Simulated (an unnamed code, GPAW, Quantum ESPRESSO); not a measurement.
# SrBi2O6: valence-band photoemission, part 3 of 3

What would valence photoemission of SrBi2O6 look like, and what sets its shape?

unnamed code, Quantum ESPRESSO 7.5 and GPAW 26.7.0; DFT, PBE, plane-wave PAW, default files, scalar-relativistic (the session's first sound run).

So far. Step 5 (Quantum ESPRESSO: self-consistent run): At this level the gap is 1.44 eV on the k-mesh of the self-consistent run, which can miss the band edges. Step 8 (Quantum ESPRESSO: bands): On this path the gap is indirect, 1.50 eV, with the valence top between L and M and the conduction bottom at Γ. The least direct gap is 1.68 eV.

## Step 10: GPAW with atomic orbitals

This step: DFT, PBE, PAW datasets of GPAW, numerical atomic orbitals (LCAO), scalar-relativistic (GPAW 26.7.0).

An atomic-orbital basis pays off in large cells; this run shows what it costs in accuracy.

The input, run.py:

```python
import json
import numpy as np
from ase import Atoms
from ase.parallel import paropen
from gpaw import GPAW, PW, FermiDirac, Mixer, MixerDif, setup_paths

atoms = Atoms(['Bi', 'Bi', 'Sr', 'O', 'O', 'O', 'O', 'O', 'O'],
              cell=[[5.5406, 0.0, 0.0], [-2.7703, 4.7983, 0.0], [0.0, 0.0, 5.34]],
              scaled_positions=[[0.666667, 0.333333, 0.5], [0.333333, 0.666667, 0.5], [0.0, 0.0, 0.0], [0.6278, 0.6278, 0.7236], [0.3722, 0.0, 0.7236], [0.0, 0.3722, 0.7236], [0.3722, 0.3722, 0.2764], [0.0, 0.6278, 0.2764], [0.6278, 0.0, 0.2764]],
              pbc=(True, True, True))
params = dict(mode='lcao',
              xc='PBE',
              kpts={'size': (6, 6, 4), 'gamma': True},
              occupations=FermiDirac(0.02),
              nbands=-22,
              maxiter=200,
              txt='gs.txt',
              basis='dzp',
              h=0.2)
atoms.calc = calc = GPAW(**params)
atoms.get_potential_energy()
ef = calc.get_fermi_level()
nk, ns = len(calc.get_ibz_k_points()), calc.get_number_of_spins()
out = dict(free=atoms.get_potential_energy(force_consistent=True), ef=ef, nel=calc.get_number_of_electrons(), cell=atoms.cell[:], frac=atoms.get_scaled_positions(wrap=False),
           eig=[[calc.get_eigenvalues(k, s) for k in range(nk)] for s in range(ns)], forces=atoms.get_forces(apply_constraint=False))
dense = calc.fixed_density(kpts={'size': (6, 6, 6), 'gamma': True}, txt='dos.txt')
out['eig_dense'] = [[dense.get_eigenvalues(k, s) for k in range(len(dense.get_ibz_k_points()))] for s in range(ns)]
dos = dense.dos(shift_fermi_level=False)
e = ef + np.arange(-30, 12, 0.05)
out['e'], out['dos'] = e - ef, dos.raw_dos(e, width=0.1)
kpts = [[0.0, 0.0, 0.0], [0.05, 0.0, 0.0], [0.1, 0.0, 0.0], [0.15, 0.0, 0.0], ..., [0.333333, 0.333333, 0.0]]  # list cut here
bands = calc.fixed_density(kpts=kpts, symmetry='off', txt='bands.txt')
out['band_e'] = [[bands.get_eigenvalues(k, s) for k in range(len(kpts))] for s in range(ns)]
with paropen('out.json', 'w') as f:
    json.dump(out, f, default=lambda a: a.tolist())
```

Command:

```console
OMP_NUM_THREADS=1 mpirun -n 4 gpaw python run.py > run.log
```

This step gave:

| Item | Value |
| --- | --- |
| free energy | -46.55 eV |
| Fermi energy | 4.087 eV |
| gap on the path | 1.415 eV |
| least direct gap on the path | 1.611 eV |
| valence top on path | -0.0383 eV |
| gap from the DOS mesh | 1.377 eV |

Electronic bands along the path, in eV, zero at the valence-band maximum; v1 is the highest filled band, c1 the lowest empty one:

```tsv
point	v4	v3	v2	v1	c1	c2	c3
Γ	-0.35	-0.26	-0.25	-0.23	1.38	3.43	6.65
halfway	-0.52	-0.23	-0.22	-0.04	2.13	3.30	6.96
M	-0.42	-0.38	-0.14	-0.08	2.85	3.02	6.70
halfway	-0.49	-0.31	-0.14	-0.09	2.87	3.01	6.82
K	-0.55	-0.18	-0.18	-0.13	2.95	2.95	7.04
halfway	-0.59	-0.28	-0.15	-0.04	2.27	3.27	7.05
Γ	-0.35	-0.26	-0.25	-0.23	1.38	3.43	6.65
halfway	-0.35	-0.34	-0.19	-0.17	1.89	3.52	6.25
A	-0.42	-0.41	-0.08	-0.07	2.30	3.66	5.92
halfway	-0.54	-0.41	-0.15	-0.11	2.45	3.49	6.58
L	-0.43	-0.24	-0.23	-0.17	2.66	3.20	7.25
halfway	-0.48	-0.21	-0.20	-0.16	2.74	3.13	7.08
H	-0.55	-0.20	-0.19	-0.16	2.93	2.94	6.99
halfway	-0.53	-0.38	-0.16	-0.10	2.49	3.44	6.68
A	-0.42	-0.41	-0.08	-0.07	2.30	3.66	5.92
jump to L	-0.43	-0.24	-0.23	-0.17	2.66	3.20	7.25
halfway	-0.50	-0.38	-0.17	-0.04	2.75	3.11	7.05
M	-0.42	-0.38	-0.14	-0.08	2.85	3.02	6.70
jump to H	-0.55	-0.20	-0.19	-0.16	2.93	2.94	6.99
halfway	-0.43	-0.30	-0.09	-0.08	3.01	3.01	6.82
K	-0.55	-0.18	-0.18	-0.13	2.95	2.95	7.04
```

The DOS has structure finer than the step of the table below, so its rows give means over 1 eV, whole bins alone (the curve runs from -23.7 to 7.94 eV). Peaks (eV: height): -22.3: 15.6, -21.7: 38.7, -16.7: 9.64, -15.3: 7.39, -13.6: 20.9, -3.1: 8.20, -0.6: 16.8.

The DOS by E, zero at the valence-band maximum; means over each step:

E (eV), DOS (states/eV/cell) and a bar:
```
      -23        0.1 
      -22       18.2 ##############################
      -21        1.6 ###
      -20        0.0 
      -19        0.0 
      -18        2.0 ###
      -17        3.5 ######
      -16        3.5 ######
      -15        3.0 #####
      -14        3.4 ######
      -13        2.6 ####
      -12        0.0 
      -11        0.0 
      -10        0.2 
       -9        1.6 ###
       -8        1.2 ##
       -7        1.0 ##
       -6        0.0 
       -5        0.0 
       -4        4.9 ########
       -3        4.8 ########
       -2        3.2 #####
       -1       11.7 ###################
        0        7.4 ############
        1        0.0 
        2        0.8 #
        3        2.9 #####
        4        0.2 
        5        0.0 
        6        0.2 
        7        3.8 ######
```

## Step 11: One cell, several programs

Same cell, functional and SCF mesh; potentials, basis and cutoffs are each program's own. Levels count from each run's own zero. The LCAO run uses a double-zeta polarised basis, which isn't converged: its levels can miss those of plane waves by tenths of an eV or more, filled ones included.

```tsv
quantity	unnamed code	QE	GPAW	GPAW LCAO
gap on the path (eV)	1.52	1.50	1.55	1.42
```

## Step 12: Results

```yaml
least_gap_on_the_mesh_and_the_path: 1.45 eV
strongest_listed_peak_within_13_ev_of_the_zero_at_1486p7_ev: 0.6 eV binding, mostly O 2p
strongest_listed_peak_within_13_ev_of_the_zero_at_21p2_ev: 0.5 eV binding, mostly O 2p
pbe_14_s_on_4_threads: gap 1.45 eV, highest Al Kα peak within 13 eV at 0.6 eV (O 2p)
spin_orbit_4_min_on_4_threads: gap 1.48 eV, highest Al Kα peak within 13 eV at 0.6 eV (O 2p)
pbesol_14_s_on_4_threads: gap 1.39 eV, highest Al Kα peak within 13 eV at 0.6 eV (O 2p)
qe: gap 1.44 eV, highest Al Kα peak within 13 eV at 0.6 eV (O 2p)
```

**Reading.** SrBi2O6 is an insulator or semiconductor at the base level (gap 1.45 eV), and its valence spectrum changes with photon energy as the shells' cross sections do. At 21.2 eV the valence spectrum has its highest listed peaks within 10.8 eV at 0.2 eV (O 2p), 0.5 eV (O 2p), 2.6 eV (O 2p), 3.0 eV (O 2p) and 3.5 eV (O 2p). At 1486.7 eV the valence spectrum has its highest listed peaks within 13 eV at 0.6 eV (O 2p), 3.6 eV (mixed, Bi 6p leading) and 7.4 eV (mixed, Bi 6s leading), and the deeper Bi 5d line at 21.4 eV is higher still (without the spin–orbit splitting that a measurement shows). The shell named is the one with most of the intensity, cross sections included, not always the one with most states there. With spin-orbit coupling on, the gap on the path moves from 1.52 to 1.55 eV. With PBEsol, the gap on the path moves from 1.52 to 1.46 eV. The plane-wave programs agree on the gap on the path to 0.05 eV. At 21.2 eV the area is led by O 2p (93 %), at 9251.7 eV by Bi 5d (78 %), a shell that the model's window at 21.2 eV leaves out. These are Kohn–Sham levels; self-energy shifts and satellites are missing. Semilocal functionals underbind filled localised shells, so the Bi 5d peak should lie deeper in a measurement, and spin–orbit coupling splits d and f lines of heavy atoms. Each run has its own recipe for the spectra (widths, photon energies, in some runs the light), so peak heights and places can differ between runs for that reason too. Semilocal Kohn–Sham gaps are too small as a rule.

[Logs are printed without paths, hosts, clocks, repeated set-up lines and the standing remarks that a program may print on its own settings, such as how far it seeks lower states.]

[Hosts, paths, dates, database ids (printed as entryN), source tags and the programs' standing remarks are cut or masked in the printed files.]

[Maps of the electrostatic potential energy from the unnamed code leave out the sawtooth potential of an applied field or a dipole correction, so their vacuum need not be flat; work functions include it.]

[Peak lists hold at most the 14 tallest peaks of each spectrum; further lines can be left out.]
